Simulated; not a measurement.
**ZnCl2 (model structure): what the settings do to the optical spectrum**

Settings are changed, step by step, from a base run on ZnCl2 (model structure). The structure is a model built here, which may or may not match a known phase.

Method: DFT, PBE, plane-wave PAW, default files, scalar-relativistic, independent-particle optical response without local fields.

## (1) The starting structure

The cell holds 3 atoms: 1 Zn and 2 Cl. Cell: a = 3.881 Å, b = 3.878 Å, c = 29.121 Å, α = 90.0°, β = 90.0°, γ = 89.9°. All Cd replaced by Zn in a single layer of CdCl2. Vacuum lies along c. The height across the vacuum is the one that the program set for its solve, not the one typed.

## (2) Relaxation

The structure was built or cut out here, so it is relaxed before any spectrum is computed.

This step: DFT, PBE, plane-wave PAW, default files, scalar-relativistic, relaxation.

The input, input.yaml:

```yaml
crystal:
  lattice:
    - [3.88116114, 0.0, 0.0]
    - [0.0061803, 3.87814269, 0.0]
    - [0.0, 0.0, 18.82076046]
  atoms:
    - { symbol: Zn, position: [0.00858746, 0.49800599, 0.50011409] }
    - { symbol: Cl, position: [0.0, 0.0, 0.42932621] }
    - { symbol: Cl, position: [0.50758646, 0.51474692, 0.57067379] }
  periodic: [true, true, false]
kpoints:
  mp_grid: { grid: [7, 7, 1] }
scf:
  occupations: { method: fermi_dirac, width: 0.05 }
hamiltonian:
  xc: pbe
  pseudopotentials: { kind: paw }
output:
  forces: true
  stress: true
relax:
  f_tol: 0.02
  max_steps: 50
  cell: {}
```

Command:

```
> dft run input.yaml --threads 4 --pin off --max-ram 8192MiB --backend cpu --events-out ev --progress --plain --runs-dir out
```

Numbers of over 12 decimals in the logs are rounded to 6 here.

The program printed:

```text
[...]
F+E_penalty+E_count = -5481.47846731 eV   max|allowed force component| = 1.118e-2 eV/Å   (the final SCF, on the basis selected at the relaxed cell)
  cell:  # Å, volume = 404.8989 Å³
    - [3.728713, -0.000784915, 0]
    - [0.00515324, 3.728963, 0]
    - [0, 0, 29.120538]
  atoms:
    - { symbol: Zn, position: [0.00542967, 0.504159, 0.323176] }
    - { symbol: Cl, position: [0.00534823, 0.00422017, 0.276642] }
    - { symbol: Cl, position: [0.505396, 0.504374, 0.369715] }
[key lines of the parts left out:]
SCF converged after 7 iterations
Free energy (F): -5481.478467 eV
Fermi energy:    -5.624851 eV
P = ½ c Tr σ = -0.0077 N/m
```

Run time: 11 s. Hardware: 4 threads of Intel Xeon 6975P-C (Granite Rapids), shared host; peak memory 0.76 GiB; 40 s of CPU time.

With the open boundary the program solves in a cell lengthened to 29.1 Å along the normal; volumes below are of that cell.

Relaxation path:

```csv
step,energy less that of the first step (eV),largest force component (eV/Å),volume (Å³)
1,0.0000,0.2715,438.31
2,-0.0272,0.1081,429.61
3,-0.0495,0.0822,408.13
4,-0.0512,0.0107,404.90
5*,-0.0499,0.0112,404.90
```

Relaxation steps marked * repeat the geometry before them on a plane-wave basis chosen anew for their cell, so energy and pressure can jump there.

| cell as run | before | after | change |
| --- | --- | --- | --- |
| a (Å) | 3.881 | 3.729 | -3.9 % |
| b (Å) | 3.878 | 3.729 | -3.8 % |
| γ (°) | 89.91 | 89.93 | +0.0 % |

The atoms that moved most (Å, along periodic axes as changes of fractional coordinates times the final cell, across vacuum about the mean position):

```
atom      dx      dy      dz  length
 Cl3  -0.008  -0.039   0.026   0.047
 Cl2   0.020   0.016  -0.024   0.035
 Zn1  -0.012   0.023  -0.001   0.026
```

Final coordinates:

```
Zn Cl
1.0
     3.72871   -0.00078    0.00000
     0.00515    3.72896    0.00000
     0.00000    0.00000   29.12054
Zn Cl
1 2
Direct
  0.00543 0.50416 0.32318
  0.00535 0.00422 0.27664
  0.50540 0.50437 0.36971
```

The relaxation ends with a largest force component of 0.011 eV/Å.

## (3) Spectrum

The spectrum is a sum over vertical transitions between filled and empty bands at the fixed density, so many empty bands are needed.

This step: DFT, PBE, plane-wave PAW, default files, scalar-relativistic, independent-particle optical response without local fields.

The input, input.yaml:

```yaml
crystal:
  lattice:
    - [3.7287133364, -0.0007849155, 0.0]
    - [0.0051532395, 3.7289627525, 0.0]
    - [0.0, 0.0, 29.1205378896]
  atoms:
    - { symbol: Zn, position: [0.0054296704, 0.5041585755, 0.323175697] }
    - { symbol: Cl, position: [0.0053482256, 0.0042201703, 0.2766415184] }
    - { symbol: Cl, position: [0.505396024, 0.5043741642, 0.3697145994] }
  periodic: [true, true, false]
kpoints:
  mp_grid: { grid: [7, 7, 1] }
scf:
  occupations: { method: fixed }
hamiltonian:
  xc: pbe
  pseudopotentials: { kind: paw }
output:
  optics:
    e_range: [0, 12]
    de: 0.05
    sigma: 0.15
    nscf_kmesh: { grid: [14, 14, 1] }
    bands: { spectra_wanted_up_to: 12 }
```

The program printed:

```text
[...]
Crystal: 3 atoms, lattice volume = 404.899 Å³
Basis set: ecut = 420 eV, 7913 PW (Γ)
Bands: 17, of which v1, the nominal top of the filled ones, is band 13 counted from 1 (12 counted from 0)
[...]
k-points: 25 of 49 (time reversal used)
[...]
SCF 1 converged in 9 iterations: F = -5481.478544 eV  dr2 = 9.06e-12
[...]
SCF converged after 9 iterations
Free energy (F): -5481.478544 eV
[...]
Fermi energy:    -7.812880 eV
[...]
(head of the table of spectra)
# eps_inf(xx yy zz) = 1.456803 1.456816 1.434511
# eps_inf_bands = all
# eps_inf_summed_bands(xx yy zz) = 1.436135 1.436148 1.415171
# eps_inf_completed(xx yy zz) = 1.456803 1.456816 1.434511
# k_sum = mesh_cells
# eps2_relative_error = 0.0005
# eps_inf_relative_error = 0.0057
# f_sum_n_eff(xx yy zz) = 12.540172 12.540182 12.717983 of n_electrons = 26.000000
# f_sum_n_eff_momentum_only(xx yy zz) = 15.390338 15.390455 15.748488
# n_bands = 46
# n_bands_set_by = photon_energy
# valid_up_to_ev = 16.444384
# evaluated_top_ev = 33.300000
# all_electron_strengths = true
# band_completion = completed
# lanczos_steps = 9
# wanted_up_to_ev = 12.000000
# change_inside_cells = 0.0013 (estimated)
```

It took 52 s on 4 threads; peak memory 2.4 GiB.

Read-outs, printed or worked out from the files:

```
static polarisability along x                         : 1.059 Å
onset (0.5 % absorbance, or the direct gap if higher) : 4.251 eV
strongest absorbance peak                             : 10.62 eV
peak absorbance                                       : 15.17 %
least direct gap on the mesh                          : 4.251 eV
bands summed                                          : 46
spectra valid up to                                   : 16.44 eV
program's estimate of the k-sum error in Im epsilon   : 0.05 %
electrons in the f-sum                                : 12.54
```

The absorbance of the free sheet, E ∥ x or y by photon energy; read off at these points:

photon energy (eV), absorbance of the free sheet, E ∥ x or y (%) and a bar:
```
    3.750        0.0 
    4.000        0.0 
    4.250        0.7 #
    4.500        1.4 ###
    4.750        1.4 ###
    5.000        1.5 ###
    5.250        1.5 ###
    5.500        1.8 ####
    5.750        2.6 #####
    6.000        6.6 #############
    6.100        8.4 #################
    6.250        6.9 ##############
    6.500        4.2 ########
    6.750        3.4 #######
    7.000        3.0 ######
    7.250        3.7 #######
    7.500        5.8 ###########
    7.750        6.5 #############
    8.000        8.7 #################
    8.250       10.4 #####################
    8.500       11.7 #######################
    8.750        9.0 ##################
    9.000        7.1 ##############
    9.250        8.9 ##################
    9.500       10.8 #####################
    9.600       11.3 ######################
    9.750        9.5 ###################
   10.000        8.0 ################
   10.250       11.7 #######################
   10.500       13.9 ###########################
   10.600       15.1 ##############################
   10.750       14.2 ############################
   11.000       13.9 ############################
   11.250       11.3 ######################
   11.500        9.0 ##################
   11.750        8.4 #################
   12.000        6.7 #############
```

## (4) Functional LDA

The cell stays as it is, so only the potential changes with the functional.

This step: DFT, LDA, plane-wave PAW, default files, scalar-relativistic, independent-particle optical response without local fields.

input.yaml: that of step 3 with these lines changed.

```diff
@@ -15,3 +15,3 @@
 hamiltonian:
-  xc: pbe
+  xc: lda
   pseudopotentials: { kind: paw }
```

The program printed:

```text
[...]
Crystal: 3 atoms, lattice volume = 404.899 Å³
Basis set: ecut = 420 eV, 7913 PW (Γ)
Bands: 17, of which v1, the nominal top of the filled ones, is band 13 counted from 1 (12 counted from 0)
[...]
k-points: 25 of 49 (time reversal used)
[...]
SCF 1 converged in 11 iterations: F = -5337.492675 eV  dr2 = 5.83e-13
[...]
SCF converged after 11 iterations
Free energy (F): -5337.492675 eV
[...]
Fermi energy:    -7.981294 eV
[...]
(head of the table of spectra)
# eps_inf(xx yy zz) = 1.484391 1.484416 1.453169
# eps_inf_bands = all
# eps_inf_summed_bands(xx yy zz) = 1.463373 1.463404 1.433740
# eps_inf_completed(xx yy zz) = 1.484391 1.484416 1.453169
# k_sum = mesh_cells
# eps2_relative_error = 0.0006
# eps_inf_relative_error = 0.0052
# f_sum_n_eff(xx yy zz) = 12.518023 12.518327 12.714130 of n_electrons = 26.000000
# f_sum_n_eff_momentum_only(xx yy zz) = 15.418959 15.419640 15.824157
# n_bands = 45
# n_bands_set_by = photon_energy
# valid_up_to_ev = 16.341290
# evaluated_top_ev = 33.350000
# all_electron_strengths = true
# band_completion = completed
# lanczos_steps = 10
# wanted_up_to_ev = 12.000000
# change_inside_cells = 0.0013 (estimated)
```

Run time: 54 s. Hardware: 4 threads; peak memory 2.3 GiB.

Numbers from this step:

* static polarisability along x: 1.122 Å
* onset (0.5 % absorbance, or the direct gap if higher): 4.008 eV
* strongest absorbance peak: 10.41 eV
* peak absorbance: 16.45 %
* least direct gap on the mesh: 4.008 eV
* bands summed: 45
* spectra valid up to: 16.34 eV
* program's estimate of the k-sum error in Im epsilon: 0.06 %
* electrons in the f-sum: 12.52

The runs together. The absorbance of the free sheet by photon energy; read off at these points:

```
photon energy (eV)  base run (%)  functional LDA (%)
             3.500             0                   0
             3.750             0              0.0102
             4.000        0.0121               0.668
             4.250         0.697                1.41
             4.500          1.39                1.44
             4.750          1.42                1.53
             5.000          1.52                1.52
             5.250          1.53                1.63
             5.500          1.81                2.38
             5.750          2.56                5.31
             6.000          6.65                8.01
             6.100          8.44                6.27
             6.250          6.90                4.61
             6.500          4.19                3.54
             6.750          3.35                3.11
             7.000          3.03                3.81
             7.250          3.72                5.32
             7.500          5.78                6.54
             7.750          6.48                8.99
             8.000          8.69                10.5
             8.250          10.4                11.9
             8.300          10.9                12.0
             8.500          11.7                11.0
             8.750          8.96                6.59
             9.000          7.07                8.46
             9.250          8.91                10.3
             9.500          10.8                9.76
             9.600          11.3                8.14
             9.750          9.50                7.48
            10.000          8.02                10.4
            10.250          11.7                14.5
            10.400          12.5                16.4
            10.500          13.9                15.7
            10.600          15.1                13.9
            10.750          14.2                12.6
            11.000          13.9                11.8
            11.250          11.3                9.34
            11.500          9.04                7.66
            11.750          8.41                7.82
            12.000          6.74                5.72
```

The static polarisability goes from 1.06 to 1.12 Å, the least direct gap goes from 4.25 to 4.01 eV, the onset goes from 4.25 to 4.01 eV and the strongest peak goes from 10.6 to 10.4 eV, at about the same cost.

## (5) Settings drawn wide

A setting or two is moved away from the usual value to see whether the spectrum cares.

This step: DFT, PBE, plane-wave PAW, default files, scalar-relativistic, independent-particle optical response without local fields.

input.yaml: that of step 4 with these lines changed.

```diff
@@ -13,5 +13,6 @@
 scf:
-  occupations: { method: fixed }
+  occupations: { method: tetrahedron }
+  eigensolver: { kind: davidson }
 hamiltonian:
-  xc: lda
+  xc: pbe
   pseudopotentials: { kind: paw }
```

The program printed:

```text
[...]
Crystal: 3 atoms, lattice volume = 404.899 Å³
Basis set: ecut = 420 eV, 7913 PW (Γ)
Bands: 17, of which v1, the nominal top of the filled ones, is band 13 counted from 1 (12 counted from 0)
[...]
k-points: 25 of 49 (time reversal used)
[...]
SCF 1 converged in 11 iterations: F = -5481.478544 eV  dr2 = 3.27e-12
[...]
SCF converged after 11 iterations
[...]
Free energy (F): -5481.478544 eV
[...]
Fermi energy:    -7.812879 eV
[...]
(head of the table of spectra)
# eps_inf(xx yy zz) = 1.456803 1.456816 1.434511
# eps_inf_bands = all
# eps_inf_summed_bands(xx yy zz) = 1.436135 1.436148 1.415171
# eps_inf_completed(xx yy zz) = 1.456803 1.456816 1.434511
# k_sum = mesh_cells
# eps2_relative_error = 0.0005
# eps_inf_relative_error = 0.0057
# f_sum_n_eff(xx yy zz) = 12.540173 12.540184 12.717983 of n_electrons = 26.000000
# f_sum_n_eff_momentum_only(xx yy zz) = 15.390340 15.390457 15.748490
# n_bands = 46
# n_bands_set_by = photon_energy
# valid_up_to_ev = 16.444388
# evaluated_top_ev = 33.300000
# all_electron_strengths = true
# band_completion = completed
# lanczos_steps = 9
# wanted_up_to_ev = 12.000000
# change_inside_cells = 0.0013 (estimated)
```

It took 52 s on 4 threads; peak memory 2.4 GiB.

Numbers from this step:

```
static polarisability along x                         : 1.059 Å
onset (0.5 % absorbance, or the direct gap if higher) : 4.251 eV
strongest absorbance peak                             : 10.62 eV
peak absorbance                                       : 15.17 %
least direct gap on the mesh                          : 4.251 eV
bands summed                                          : 46
spectra valid up to                                   : 16.44 eV
program's estimate of the k-sum error in Im epsilon   : 0.05 %
electrons in the f-sum                                : 12.54
```

The runs together. Absorbance of the free sheet against photon energy; read off at these points:

| photon energy (eV) | base run (%) | settings drawn wide (%) |
| --- | --- | --- |
| 3.750 | 0 | 0 |
| 4.000 | 0.0121 | 0.0121 |
| 4.250 | 0.697 | 0.697 |
| 4.500 | 1.39 | 1.39 |
| 4.750 | 1.42 | 1.42 |
| 5.000 | 1.52 | 1.52 |
| 5.250 | 1.53 | 1.53 |
| 5.500 | 1.81 | 1.81 |
| 5.750 | 2.56 | 2.56 |
| 6.000 | 6.65 | 6.65 |
| 6.100 | 8.44 | 8.44 |
| 6.250 | 6.90 | 6.90 |
| 6.500 | 4.19 | 4.19 |
| 6.750 | 3.35 | 3.35 |
| 7.000 | 3.03 | 3.03 |
| 7.250 | 3.72 | 3.72 |
| 7.500 | 5.78 | 5.78 |
| 7.750 | 6.48 | 6.48 |
| 8.000 | 8.69 | 8.69 |
| 8.250 | 10.4 | 10.4 |
| 8.500 | 11.7 | 11.7 |
| 8.750 | 8.96 | 8.96 |
| 9.000 | 7.07 | 7.07 |
| 9.250 | 8.91 | 8.91 |
| 9.500 | 10.8 | 10.8 |
| 9.600 | 11.3 | 11.3 |
| 9.750 | 9.50 | 9.50 |
| 10.000 | 8.02 | 8.02 |
| 10.250 | 11.7 | 11.7 |
| 10.500 | 13.9 | 13.9 |
| 10.600 | 15.1 | 15.1 |
| 10.750 | 14.2 | 14.2 |
| 11.000 | 13.9 | 13.9 |
| 11.250 | 11.3 | 11.3 |
| 11.500 | 9.04 | 9.04 |
| 11.750 | 8.41 | 8.41 |
| 12.000 | 6.74 | 6.74 |

The static polarisability stays at 1.06 Å, the least direct gap stays at 4.25 eV, the onset stays at 4.25 eV and the strongest peak stays at 10.6 eV, at about the same cost.

## (6) One more variant

In this try the input is made faulty on purpose, to show what that does.

input.yaml: that of step 5 with these lines changed.

```diff
@@ -13,4 +13,5 @@
 scf:
-  occupations: { method: tetrahedron }
-  eigensolver: { kind: davidson }
+  occupations: { method: fixed }
+  n_extra_bands: 2
+  max_iter: 60
 hamiltonian:
@@ -24,2 +25,2 @@
     nscf_kmesh: { grid: [14, 14, 1] }
-    bands: { spectra_wanted_up_to: 12 }
+    bands: scf
```

The program printed:

```text
[...]
Crystal: 3 atoms, lattice volume = 404.899 Å³
Basis set: ecut = 420 eV, 7913 PW (Γ)
Bands: 15, of which v1, the nominal top of the filled ones, is band 13 counted from 1 (12 counted from 0)
Symmetry: 1 space group operations
[...]
k-points: 25 of 49 (time reversal used)
[...]
SCF iter   1: F=—  HF=-5481.477437 eV  |F-HF|=—  |Δ(HF+E_count)|=         —  Δρ=3.20e-4  dr2=7.23e-4  ethr=1.77e-3  ⟨swp⟩=7.3  Hψ=2252  notcnv=0  defer=1
[...]
SCF iter  10: F=-5481.478544 eV  HF=-5481.478544 eV  |F-HF|=1.27e-11  |Δ(HF+E_count)|=  1.27e-11  Δρ=2.33e-8  dr2=2.00e-12  ethr=1.00e-12  ⟨swp⟩=5.8  Hψ=1809  notcnv=0
SCF 1 converged in 10 iterations: F = -5481.478544 eV  dr2 = 2.00e-12
[...]
NSCF: frozen V_eff on 100 k-points
[...]
SCF converged after 10 iterations
Free energy (F): -5481.478544 eV
[...]
Internal energy: -5481.478544 eV  (E = F + TS)
E sigma→0 (E₀):  -5481.478544 eV
Fermi energy:    -7.812879 eV
[...]
--- Band table (eV; the first three rows and the last of 25) ---
  k-point 0: bands = [... 9 lower, -9.0081, -8.2845, -7.8142, -7.8137, -3.5629, -1.7349]
  k-point 1: bands = [... 9 lower, -8.9372, -8.3061, -8.0469, -7.8129, -3.2036, -1.2549]
  k-point 2: bands = [... 9 lower, -8.7660, -8.5920, -8.2575, -7.8182, -2.7191, -0.3166]
  k-point 24: bands = [... 9 lower, -9.0572, -8.7072, -8.5063, -8.0481, -2.1065, 0.2130]
```

It took 12 s on 4 threads; peak memory 0.82 GiB.

The column dr2 measures how far the density is from self-consistency, as an energy; F and HF (Harris–Foulkes) agree once it is small.

The run finished. A setting was moved off its sound value on purpose, so it serves as a test and not as the result.

The fault put into the input: too few empty bands for the window (output.optics.bands = "scf" and scf.n_extra_bands = 2).

The base run's input doesn't have this fault.

The static polarisability goes from 1.06 to 0.499 Å and the least direct gap stays at 4.25 eV, in 22 % of the base run's time.

The runs together. Table of absorbance of the free sheet by photon energy; read off at these points:

| photon energy (eV) | sound run (%) | this run (%) |
| --- | --- | --- |
| 3.500 | 0 | 0 |
| 3.750 | 0 | 2.1e-6 |
| 4.000 | 0.0121 | - |
| 4.250 | 0.697 | - |
| 4.500 | 1.39 | - |
| 4.750 | 1.42 | - |
| 5.000 | 1.52 | - |
| 5.250 | 1.53 | - |
| 5.500 | 1.81 | - |
| 5.750 | 2.56 | - |
| 6.000 | 6.65 | - |
| 6.100 | 8.44 | - |
| 6.250 | 6.90 | - |
| 6.500 | 4.19 | - |
| 6.750 | 3.35 | - |
| 7.000 | 3.03 | - |
| 7.250 | 3.72 | - |
| 7.500 | 5.78 | - |
| 7.750 | 6.48 | - |
| 8.000 | 8.69 | - |
| 8.250 | 10.4 | - |
| 8.500 | 11.7 | - |
| 8.750 | 8.96 | - |
| 9.000 | 7.07 | - |
| 9.250 | 8.91 | - |
| 9.500 | 10.8 | - |
| 9.600 | 11.3 | - |
| 9.750 | 9.50 | - |
| 10.000 | 8.02 | - |
| 10.250 | 11.7 | - |
| 10.500 | 13.9 | - |
| 10.600 | 15.1 | - |
| 10.750 | 14.2 | - |
| 11.000 | 13.9 | - |
| 11.250 | 11.3 | - |
| 11.500 | 9.04 | - |
| 11.750 | 8.41 | - |
| 12.000 | 6.74 | - |

[end of part 1 of 2]

[Logs are printed without paths, hosts, clocks, repeated set-up lines and the standing remarks that a program may print on its own settings, such as how far it seeks lower states.]

[Hosts, paths, dates, database ids (printed as entryN), source tags and the programs' standing remarks are cut or masked in the printed files.]
